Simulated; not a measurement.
# MgIn2O4 (Fd-3m): the dielectric response by several routes, part 2 of 2

How strongly does MgIn2O4 (Fd-3m) screen? Routes: perturbation theory, a sum over states and the RPA step of G0W0.

Linear response on LDA, plane waves, PAW. Known limits of the many-body steps: not at the basis limit; no spin-orbit coupling.

So far. Step 2 (Response to a homogeneous field): One over ε∞ averages 0.24, near the quarter of exact exchange in PBE0. Step 3 (Independent-particle spectrum): The sum gives ε∞ = 4.47 without local fields.

**4. RPA screening from the G0W0 run**

Now the one-shot GW correction: screening in the RPA, then the self-energy of the levels asked for.

This step: G0W0 on LDA, plane waves, PAW.

input.yaml

```yaml
crystal:
  lattice:
    - [0.0, 4.529841, 4.529841]
    - [4.529841, 0.0, 4.529841]
    - [4.529841, 4.529841, 0.0]
  atoms:
    - { symbol: Mg, position: [0.75, 0.75, 0.75] }
    - { symbol: Mg, position: [0.5, 0.5, 0.5] }
    - { symbol: In, position: [0.625, 0.125, 0.125] }
    - { symbol: In, position: [0.125, 0.125, 0.125] }
    - { symbol: In, position: [0.125, 0.625, 0.125] }
    - { symbol: In, position: [0.125, 0.125, 0.625] }
    - { symbol: O, position: [0.369122, 0.369122, 0.369122] }
    - { symbol: O, position: [0.357366, 0.880878, 0.880878] }
    - { symbol: O, position: [0.880878, 0.880878, 0.357366] }
    - { symbol: O, position: [0.880878, 0.357366, 0.880878] }
    - { symbol: O, position: [0.369122, 0.369122, 0.892634] }
    - { symbol: O, position: [0.369122, 0.892634, 0.369122] }
    - { symbol: O, position: [0.880878, 0.880878, 0.880878] }
    - { symbol: O, position: [0.892634, 0.369122, 0.369122] }
kpoints:
  mp_grid: { grid: [4, 4, 4] }
hamiltonian:
  xc: lda
scf:
  occupations: { method: fixed }
gw:
  n_empty_bands: 1019
  ecut_chi: 180.0
  qp_bands: [v4, c4]
  qp_kpoints: band_edges
  screening: { model: contour_deformation }
```

On the command line:

```
$ dft run input.yaml --threads 3 --pin off --max-ram 92160MiB --backend cuda --events-out ev --progress --plain --runs-dir out --devices 1 --max-vram 13GiB
```

Numbers of over 12 decimals in the logs are rounded to 6 here.

Log:

```text
GPUs: using 1 of 1 available (devices: 1).
[...]
GPU FFT provider: cuFFT
GPU libraries: cuBLAS 13.8.2, cuFFT 12.4.0, cuSOLVER 12.3.4
Crystal: 14 atoms, lattice volume = 185.900 Å³
Basis set: ecut = 420 eV, 3695 PW (Γ)
Bands: 74, of which v1, the nominal top of the filled ones, is band 60 counted from 1 (59 counted from 0)
Symmetry: 48 space group operations
[...]
k-points: 8 of 64
[...]
0    64     11.9119    -9.7642    -4.3721   -15.2252  0.8144    13.0168    13.0008  root
[...]
7    61     11.6376   -14.2666    -3.9259   -19.3482  0.7784    12.8155    12.7934  root
     7    62     11.6376   -14.2666    -3.9259   -19.3482  0.7784    12.8155    12.7934  root
     7    63     12.6102   -12.7452    -4.1883   -18.1004  0.7815    13.8008    13.7770  root
     7    64     12.6102   -12.7452    -4.1883   -18.1004  0.7815    13.8008    13.7770  root
[key lines of the parts left out:]
SCF converged after 7 iterations
Free energy (F): -30080.647178 eV
Fermi energy:    6.729504 eV
```

Elapsed: 66 s, on 1 × NVIDIA H100 80GB HBM3 (shared by 6 runs) with 3 threads of AMD EPYC 7R13 (Zen 3), shared host; peak memory 3.7 GiB.

This step gave:

```yaml
bands_summed: 1079
rpa_eps_infinity_on_this_mesh_eigenvalues: 4.073, 4.073, 4.073
plane_waves_in_the_screening_matrix: 965
g0w0_gap_on_the_mesh: 3.193 eV
k_of_the_valence_top: 0, 0, 0
k_of_the_conduction_bottom: 0, 0, 0
starting_gap_on_the_mesh: 1.694 eV
least_direct_g0w0_gap_on_the_computed_points: 3.193 eV
```

The gap on the mesh goes from 1.69 eV to 3.19 eV, a correction of +1.50 eV. Between the two edge states, bare exchange in place of the xc potential would open the gap by 8.87 eV, and correlation takes back 7.37 eV.

Mean over the mesh in bins of 0.25 1/Å. The static inverse dielectric function, diagonal by length of q+G:

```
length of q+G (Å⁻¹)  static inverse dielectric function, diagonal
               0.32                                         0.270
               0.56                                         0.307
               0.79                                         0.353
               1.01                                         0.403
               1.26                                         0.465
               1.51                                         0.529
               1.77                                         0.589
               2.01                                         0.642
               2.26                                         0.690
               2.52                                         0.735
               2.75                                         0.770
               3.00                                         0.801
               3.26                                         0.829
               3.50                                         0.851
               3.75                                         0.870
               4.00                                         0.887
               4.26                                         0.902
               4.50                                         0.915
               4.75                                         0.926
               5.00                                         0.936
               5.24                                         0.945
               5.49                                         0.953
               5.75                                         0.961
               6.00                                         0.967
               6.24                                         0.972
               6.50                                         0.976
               6.76                                         0.980
```

**5. The values together**

Times are wall times on 1 × NVIDIA H100 80GB HBM3 (shared by 6 runs) with 3 threads of AMD EPYC 7R13 (Zen 3), shared host, good to a factor of about two.

```
                                          method                           mesh  ε∞, low  middle  high  mean  time
perturbation theory (local fields and xc kernel)  4×4×4 (response on 64 points)     4.18    4.18  4.18  4.18  44 s
               sum over states (no local fields)                          4×4×4     4.47    4.47  4.47  4.47  26 s
           RPA with local fields, on the GW mesh                          4×4×4     4.07    4.07  4.07  4.07  66 s
```

**6. What came out**

```yaml
perturbation_theory_local_fields_and_xc_kernel: 4.18, 4.18, 4.18
sum_over_states_no_local_fields: 4.47, 4.47, 4.47
rpa_with_local_fields_on_the_gw_mesh: 4.07, 4.07, 4.07
```

**Reading.** Mean Born effective charge: Mg1 2.22, In3 2.97, O7 -2.04 e. Distinct peaks of the ε₂, xx=yy=zz stand at 6.9, 9.2, 11.1 and 12.8 eV; the one at 6.9 eV is strongest. The most distinct maxima of the loss function, xx=yy=zz lie at 16.2, 19.5 and 23.2 eV, the highest at 16.2 eV. The sum without local fields gives 4.47 in the mean against 4.18 by perturbation theory; local fields lower ε∞ and the xc kernel gives part of it back, though the sum also carries the error of its own mesh. The RPA values on the 4×4×4 mesh average 0.98 times those of perturbation theory (means 4.07 and 4.18). Without the xc kernel RPA should lie a little lower, and the mean does, by little. LDA usually puts the gap too low, which tends to raise ε∞. Ions are clamped, so the lattice part of the static constant is not in these numbers.

[Paths, hosts, dates, memory and timing lines, banners, echoed tables and standing remarks are left out of the program output.]

[Logs are printed without paths, hosts, clocks, repeated set-up lines and the standing remarks that a program may print on its own settings, such as how far it seeks lower states.]

[Runs of the session that timed out or met a known fault of the program may be left out.]

[Cells called generated may have been cut or substituted from an entry of the Crystallography Open Database or the Materials Project.]

[Hosts, paths, dates, database ids (printed as entryN), source tags and the programs' standing remarks are cut or masked in the printed files.]
